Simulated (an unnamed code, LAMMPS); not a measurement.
**Molecular dynamics of glassy 96B2O3-4CaO (mol %) (117 atoms)**

Aim: follow glassy 96B2O3-4CaO (mol %) (117 atoms) for a short time with forces from DFT, then look at structure and electrons in the last frame.

Calculated with the unnamed code; Kohn-Sham DFT, PBE, PAW (set soft_2), plane waves.

### 1. Starting point

The cell holds 117 atoms: 46 B, 1 Ca and 70 O. Cell: a = 11.112 Å, b = 11.112 Å, c = 11.112 Å, α = 90.0°, β = 90.0°, γ = 90.0°. 117 atoms (46 B, 1 Ca, 70 O) placed at random at 1.97 g/cm³, melted at 3000 K for 20 ps at fixed volume with the Buckingham and Coulomb pair potential of Guillot and Sator (Geochim. Cosmochim. Acta 71, 1249 (2007)) with the boron terms of Wang et al. (J. Non-Cryst. Solids 498, 294 (2018)). Quenched from 3000 K to 300 K at 10 K/ps and fixed volume, held 10 ps at zero pressure, then minimised at fixed cell.

What the set-up can't give: The quench rate of 10 K/ps far exceeds what a furnace or splat quench reaches, so expect more defects and frozen-in strain than in a real sample. The network of bonds at the start is that of the classical potential that made the cell. Sampling is at Γ alone, for a cell whose shortest periodic width is 11 Å.

### 2. Making the structure

A classical potential supplies the starting structure, since it reaches far longer times than DFT.

This step: classical MD, Buckingham and Coulomb pair potential of Guillot and Sator (Geochim. Cosmochim. Acta 71, 1249 (2007)) with the boron terms of Wang et al. (J. Non-Cryst. Solids 498, 294 (2018)) (LAMMPS 22 Jul 2025 - Update 4).

in.lmp

```
# melt-quench of B46Ca1O70
units metal
atom_style charge
boundary p p p
region box block 0 11.1882 0 11.1882 0 11.1882
create_box 3 box
mass 1 10.8100   # B
mass 2 40.0780   # Ca
mass 3 15.9990   # O
create_atoms 1 random 46 714032 NULL overlap 1.5 maxtry 2000
create_atoms 2 random 1 714039 NULL overlap 1.5 maxtry 2000
create_atoms 3 random 70 714046 NULL overlap 1.5 maxtry 2000
pair_style buck/coul/long 9.0
pair_coeff * * 0.0 1.0 0.0
pair_coeff 1 3 206941.81 0.124 35.0018   # B-O
pair_coeff 2 3 155667.70 0.178 42.2597   # Ca-O
pair_coeff 3 3 9022.79 0.265 85.0921   # O-O
pair_coeff 1 1 484.40 0.35 0.0   # B-B
set type 1 charge 1.4175
set type 2 charge 0.945
set type 3 charge -0.945
kspace_style pppm 1.0e-4
neigh_modify delay 0 every 1 check yes
thermo_style custom step time temp pe press density
thermo_modify norm yes
timestep 0.001
thermo 100
min_style cg
minimize 1e-4 1e-4 200 2000
reset_timestep 0
velocity all create 3000 714033 mom yes dist gaussian
fix lim all nve/limit 0.05
fix lan all langevin 3000 3000 0.1 714034 zero yes
thermo 500
# [... 11 lines left out ...]
thermo 3333
fix md all npt temp 300 300 0.1 iso 0 0 1
run 10000 post no
unfix md
thermo 100
min_style cg
minimize 0 1e-3 2000 20000
write_dump all custom glass.dump id type xs ys zs modify sort id
```

Launch:

```sh
$ lmp -in in.lmp -log none -nocite
```

Numbers of over 12 decimals in the logs are rounded to 6 here.

What it wrote:

```text
LAMMPS (22 Jul 2025 - Update 4)
Created orthogonal box = (0 0 0) to (11.1882 11.1882 11.1882)
Created 46 atoms
Created 1 atoms
Created 70 atoms
PPPM initialization ...
  G vector (1/distance) = 0.32344326
  grid = 9 9 9
  estimated relative force accuracy = 7.5586921e-05
   Step          Time           Temp          PotEng         Press         Density
         0   0              0              1.373413       1411970.7      1.9649936
       100   0.1            0             -11.450957     -28704.944      1.9649936
       127   0.127          0             -11.527795     -17627.128      1.9649936
[... 39 lines left out ...]
    299970   299.97         305.16023     -11.745586      27825.786      2.0075566
    301000   301            296.73845     -11.752567     -18465.788      2.0055779
   Step          Time           Temp          PotEng         Press         Density
    301000   301            296.73845     -11.752566     -18465.113      2.0055779
    301086   301.086        296.73845     -11.79024      -3189.1026      2.0055779
Minimization stats:
  Stopping criterion = linesearch alpha is zero
  Energy initial, next-to-last, final =
     -11.7525663977049  -11.7902397410105  -11.7902397410105
  Force two-norm initial, final = 23.693504 0.20811644
  Iterations, force evaluations = 86 201
```

### 3. Single point at the start

The forces at the start show how far the geometry lies from a minimum of this functional.

input.yaml

```yaml
crystal:
  lattice:
    - [11.11222, 0.0, 0.0]
    - [0.0, 11.11222, 0.0]
    - [0.0, 0.0, 11.11222]
  atoms:
    - { symbol: B, position: [0.89032, 0.89958, 0.7435] }
    - { symbol: B, position: [0.6633, 0.3345, 0.38705] }
    - { symbol: B, position: [0.1092, 0.6864, 0.04709] }
    - { symbol: B, position: [0.42477, 0.77879, 0.33234] }
    - { symbol: B, position: [0.06341, 0.2702, 0.29954] }
    - { symbol: B, position: [0.70842, 0.55198, 0.18293] }
    - { symbol: B, position: [0.46309, 0.22124, 0.9371] }
    - { symbol: B, position: [0.2404, 0.63543, 0.4152] }
    - { symbol: B, position: [0.51843, 0.45418, 0.86425] }
    - { symbol: B, position: [0.43903, 0.74375, 0.00385] }
    - { symbol: B, position: [0.2287, 0.19641, 0.96516] }
    - { symbol: B, position: [0.65237, 0.32355, 0.12343] }
    - { symbol: B, position: [0.12341, 0.96585, 0.34874] }
    - { symbol: B, position: [0.15264, 0.90263, 0.58966] }
    - { symbol: B, position: [0.46429, 0.17269, 0.18089] }
    - { symbol: B, position: [0.50013, 0.00876, 0.84136] }
    - { symbol: B, position: [0.76396, 0.18227, 0.78486] }
    - { symbol: B, position: [0.8645, 0.44377, 0.46927] }
    - { symbol: B, position: [0.76858, 0.94971, 0.16724] }
    - { symbol: B, position: [0.3517, 0.20423, 0.57582] }
    - { symbol: B, position: [0.44487, 0.43225, 0.43416] }
    - { symbol: B, position: [0.17213, 0.65913, 0.64961] }
    - { symbol: B, position: [0.32459, 0.59106, 0.12417] }
    - { symbol: B, position: [0.29482, 0.1356, 0.34357] }
    - { symbol: B, position: [0.08015, 0.88457, 0.90776] }
    - { symbol: B, position: [0.9533, 0.81861, 0.24931] }
    - { symbol: B, position: [0.95105, 0.29241, 0.63592] }
    - { symbol: B, position: [0.67866, 0.6147, 0.95569] }
    - { symbol: B, position: [0.8286, 0.05396, 0.97179] }
    - { symbol: B, position: [0.65762, 0.70276, 0.37491] }
    - { symbol: B, position: [0.73887, 0.66009, 0.59408] }
    - { symbol: B, position: [0.67439, 0.83077, 0.83313] }
    - { symbol: B, position: [0.02182, 0.15902, 0.09454] }
    - { symbol: B, position: [0.95452, 0.52625, 0.94897] }
    - { symbol: B, position: [0.36075, 0.62961, 0.80894] }
    - { symbol: B, position: [0.75228, 0.10247, 0.35908] }
    - { symbol: B, position: [0.44801, 0.93219, 0.1515] }
    - { symbol: B, position: [0.87862, 0.06623, 0.56902] }
    - { symbol: B, position: [0.57663, 0.26053, 0.66247] }
    - { symbol: B, position: [0.25947, 0.98053, 0.78149] }
    - { symbol: B, position: [0.27015, 0.40829, 0.27322] }
    - { symbol: B, position: [0.81761, 0.33327, 0.94925] }
    - { symbol: B, position: [0.17384, 0.26482, 0.73058] }
    - { symbol: B, position: [0.01492, 0.59637, 0.33903] }
    - { symbol: B, position: [0.5615, 0.50201, 0.62149] }
    - { symbol: B, position: [0.94755, 0.59251, 0.70998] }
    - { symbol: Ca, position: [0.13669, 0.42415, 0.52236] }
    - { symbol: O, position: [0.16254, 0.34368, 0.27021] }
    - { symbol: O, position: [0.73192, 0.59969, 0.06858] }
    - { symbol: O, position: [0.32987, 0.42233, 0.38492] }
    - { symbol: O, position: [0.84432, 0.85475, 0.19933] }
    - { symbol: O, position: [0.22086, 0.65709, 0.09645] }
    - { symbol: O, position: [0.74742, 0.416, 0.43372] }
    - { symbol: O, position: [0.05983, 0.3048, 0.69793] }
    - { symbol: O, position: [0.18356, 0.94949, 0.87685] }
    - { symbol: O, position: [0.04211, 0.90512, 0.27431] }
    - { symbol: O, position: [0.77936, 0.84421, 0.76495] }
    - { symbol: O, position: [0.7337, 0.29149, 0.03309] }
    - { symbol: O, position: [0.93166, 0.56744, 0.83217] }
    - { symbol: O, position: [0.19886, 0.06018, 0.3125] }
    - { symbol: O, position: [0.25014, 0.64088, 0.75303] }
    - { symbol: O, position: [0.73452, 0.02848, 0.25906] }
    - { symbol: O, position: [0.85233, 0.63509, 0.64044] }
    - { symbol: O, position: [0.82064, 0.06347, 0.45757] }
    - { symbol: O, position: [0.42978, 0.52376, 0.80656] }
    - { symbol: O, position: [0.942, 0.51234, 0.39754] }
    - { symbol: O, position: [0.47021, 0.21268, 0.6162] }
    - { symbol: O, position: [0.97913, 0.89386, 0.83304] }
    - { symbol: O, position: [0.54214, 0.75201, 0.36736] }
    - { symbol: O, position: [0.90036, 0.1781, 0.62396] }
    - { symbol: O, position: [0.48258, 0.05173, 0.15149] }
    - { symbol: O, position: [0.08466, 0.80086, 0.00145] }
    - { symbol: O, position: [0.26268, 0.2648, 0.6415] }
    - { symbol: O, position: [0.97282, 0.69849, 0.28029] }
    - { symbol: O, position: [0.47231, 0.50609, 0.53218] }
    - { symbol: O, position: [0.66308, 0.72794, 0.9049] }
    - { symbol: O, position: [0.00151, 0.20968, 0.20814] }
    - { symbol: O, position: [0.7583, 0.98054, 0.04567] }
    [... 33 atom lines left out ...]
    - { symbol: O, position: [0.40051, 0.7199, 0.88709] }
    - { symbol: O, position: [0.13727, 0.16898, 0.04558] }
    - { symbol: O, position: [0.69435, 0.62679, 0.28195] }
    - { symbol: O, position: [0.49595, 0.33544, 0.89707] }
    - { symbol: O, position: [0.52475, 0.11924, 0.89743] }
    - { symbol: O, position: [0.23647, 0.62256, 0.53944] }
kpoints:
  mp_grid: { grid: [1, 1, 1] }
hamiltonian:
  xc: pbe
scf:
  occupations: { method: gaussian, width: 0.025 }
output:
  forces: true
```

Launch:

```sh
$ dft run input.yaml --threads 4 --pin off --max-ram 8192MiB --backend cpu --events-out ev --progress --plain --runs-dir out
```

What it wrote:

```text
Engine: dft, x86_64-unknown-linux-gnu
Pseudopotentials: kind: paw
Pseudopotential: B, paw, valence charge 3, recommended cutoff 420 eV (normal), B.paw
Pseudopotential: Ca, paw, valence charge 10, recommended cutoff 420 eV (normal), Ca.paw
Pseudopotential: O, paw, valence charge 6, recommended cutoff 420 eV (normal), O.paw
[... 5 lines on functional and potentials left out ...]
Crystal: 117 atoms, lattice volume = 1372.153 Å³
Basis set: ecut = 420 eV, 26865 PW (Γ), exchange–correlation on 150×150×150 points (8 copies of the dense FFT grid, shifted against one another)
Bands: 401, of which v1, the nominal top of the filled ones, is band 284 counted from 1 (283 counted from 0)
Symmetry: 1 space group operations
Space group: P1 (ITA 1), of the structure as read, at distance tolerance 1.1e-4 Å
k-points: 1
[... 7 lines on functional and potentials left out ...]
Initial density: superposition of atomic densities (neutral atoms: chi_scale 0, normalization atom), corrected by the library's trained network
Initial wavefunctions: pseudopotential atomic-orbital guess
Functional: x = pbe(κ = 0.804, μ = 0.219515), c = pbe(β = 0.066725)
SCF iter   1: F=—  HF=-48797.710199 eV  |F-HF|=—  |Δ(HF+E_count)|=         —  Δρ=4.26e-3  dr2=2.34e-1  ethr=1.77e-3  ⟨swp⟩=7.0  Hψ=1915  notcnv=0  defer=71
preconditioner: auto → Resta (q_TF=auto, 2.355 Å⁻¹)  ε∞=3.1  [insulator: Δε(μ)=4.250 eV  Ē_g=16.577 eV  σ=0.025 eV  W_gap=1.00  n_scr=304 (ndim 8)  ℏωp=23.8 eV  f_vac=0.187  D(μ)=0.00/eV (n_scr^D=0)  ε∞_Penn≈3.1]
SCF iter   2: F=—  HF=-48797.699695 eV  |F-HF|=—  |Δ(HF+E_count)|=   1.05e-2  Δρ=2.02e-3  dr2=4.00e-2  ethr=4.12e-5  ⟨swp⟩=2.0  Hψ=750  notcnv=0  defer=112
SCF iter   3: F=—  HF=-48797.704520 eV  |F-HF|=—  |Δ(HF+E_count)|=   4.82e-3  Δρ=8.02e-4  dr2=1.06e-2  ethr=7.04e-6  ⟨swp⟩=4.0  Hψ=509  notcnv=0  defer=40
automatic band count: iteration 3 solves 329 bands in place of 401: the levels show a gap, and the empty bands left out lie too high to hold charge; the band table lists the bands solved (type scf.n_extra_bands for more)
SCF iter   4: F=—  HF=-48797.704752 eV  |F-HF|=—  |Δ(HF+E_count)|=   2.32e-4  Δρ=2.66e-4  dr2=9.77e-4  ethr=1.87e-6  ⟨swp⟩=3.0  Hψ=508  notcnv=0  defer=40
SCF iter   5: F=—  HF=-48797.704697 eV  |F-HF|=—  |Δ(HF+E_count)|=   5.55e-5  Δρ=1.29e-4  dr2=2.12e-4  ethr=1.72e-7  ⟨swp⟩=3.0  Hψ=503  notcnv=0  defer=40
SCF iter   6: F=—  HF=-48797.704763 eV  |F-HF|=—  |Δ(HF+E_count)|=   6.66e-5  Δρ=4.73e-5  dr2=2.87e-5  ethr=3.73e-8  ⟨swp⟩=3.0  Hψ=503  notcnv=0  defer=40
SCF iter   7: F=—  HF=-48797.702244 eV  |F-HF|=—  |Δ(HF+E_count)|=   2.52e-3  Δρ=1.75e-5  dr2=4.06e-6  ethr=5.05e-9  ⟨swp⟩=3.0  Hψ=615  notcnv=0  defer=40
SCF iter   8: F=—  HF=-48797.702244 eV  |F-HF|=—  |Δ(HF+E_count)|=   1.41e-7  Δρ=4.43e-6  dr2=3.92e-7  ethr=7.15e-10  ⟨swp⟩=3.0  Hψ=518  notcnv=0  defer=40
SCF iter   9: F=-48797.702243 eV  HF=-48797.702244 eV  |F-HF|=8.42e-8  |Δ(HF+E_count)|=   8.68e-8  Δρ=2.76e-6  dr2=9.42e-8  ethr=1.76e-11  ⟨swp⟩=5.0  Hψ=1080  notcnv=0
SCF 1 converged in 9 iterations: F = -48797.702243 eV  dr2 = 9.42e-8
  greatest PAW one-centre occupation: 0.995 electrons in one spin orbital (limit 2), on the Ca atom at site 46 (counted from 0), in its partial waves of l = 0
SCF converged after 9 iterations
Free energy (F): -48797.702243 eV
Harris-Foulkes:  -48797.702244 eV  (|F-HF|=8.42e-8)
Internal energy: -48797.702243 eV  (E = F + TS)
E sigma→0 (E₀):  -48797.702243 eV
Fermi energy:    4.313367 eV
--- Per-component energies (eV) ---
  E_band       = -3694.579878
  E_kinetic    = 14746.615838
  E_local      = -42103.133668  (includes V_loc(G=0)·N_el)
  E_nonlocal   = 3959.806416
  E_hartree    = 15422.189413
  E_xc         = -6678.797397
  E_vxc        = -8380.222119  (∫ρ·V_xc dr)
  E_paw        = -15603.130317  (= ΣΔE_a)
  E_vpaw       = -2762.200601  (= ΣTr[D̂ρ^β])
  E_aug_tail   = 0.179216  (compensation charges beyond the density's cutoff)
  E_ewald      = -18541.431744
  E_smearing   = -0.000000  (= −TS)
  E_closure    = 0.000000  (closes the sum)
  Σ components = -48797.702243   (vs F -48797.702243, Δ=0.00e0)
--- Forces (eV/Å), atoms counted from 1 ---
  atom   1  B     -0.16063680     0.76812232     0.85561266
  atom   2  B      0.35568646    -0.10433310     1.18221068
  atom   3  B      0.62625214    -0.59241460    -1.61868780
  atom   4  B      0.86024191    -0.49735305    -0.99052538
  atom   5  B     -0.10270840    -0.69725783     2.55336830
  atom   6  B     -1.44256431     0.18643283    -0.79621582
  atom   7  B     -0.90072221    -0.12710187    -1.77998434
  atom   8  B     -0.10668857     1.70961678     1.63107063
  atom   9  B     -0.24538426     1.11150487     0.97525197
  atom  10  B     -1.91913081    -0.66926121     0.06124754
  atom  11  B     -0.50066861     0.26804831    -0.20125944
  atom  12  B      0.84283932     0.75658280    -0.92717625
  atom  13  B      0.24950848    -0.46654818     1.73005488
  atom  14  B      0.96364878    -1.92335932     0.42454898
[...]
atom 116  O      0.34061850     0.17414274     0.07571949
  atom 117  O      0.72850094    -0.78223683    -1.61111400
  max |Σ_I F_I| component: 3.63e-5 eV/Å
```

It took 11 s on 4 threads of Intel Xeon Platinum 8259CL at 2.50GHz (Skylake/Cascade Lake), shared host; peak memory 2 GiB; 42 s of CPU time.

Reading the cycles: dr2 is the Hartree energy of the density residual (eV), the measure of convergence; HF is the Harris–Foulkes estimate of the energy, which meets the free energy F at convergence.

Numbers from this run:

```yaml
free_energy: -48797.7022 eV
free_energy_per_atom: -417.0744 eV/atom
scf_cycles: 9
r_m_s_force_component: 0.7106 eV/Å
longest_force: 3.113 eV/Å
fermi_energy: 4.313 eV
```

The r.m.s. force component of 0.71 eV/Å sets the starting point.

Length of the force by element:

| element | coordination | atoms | mean length of the force (eV/Å) | spread | least | most |
| --- | --- | --- | --- | --- | --- | --- |
| B | all | 46 | 1.53 | 0.569 | 0.573 | 3.11 |
| Ca | all | 1 | 0.584 | 0 | 0.584 | 0.584 |
| O | all | 70 | 0.748 | 0.46 | 0.138 | 2.68 |

(Continued in part 2 of 3.)

[Logs are printed without paths, hosts, clocks, repeated set-up lines and the standing remarks that a program may print on its own settings, such as how far it seeks lower states.]

[Hosts, paths, dates, database ids (printed as entryN), source tags and the programs' standing remarks are cut or masked in the printed files.]
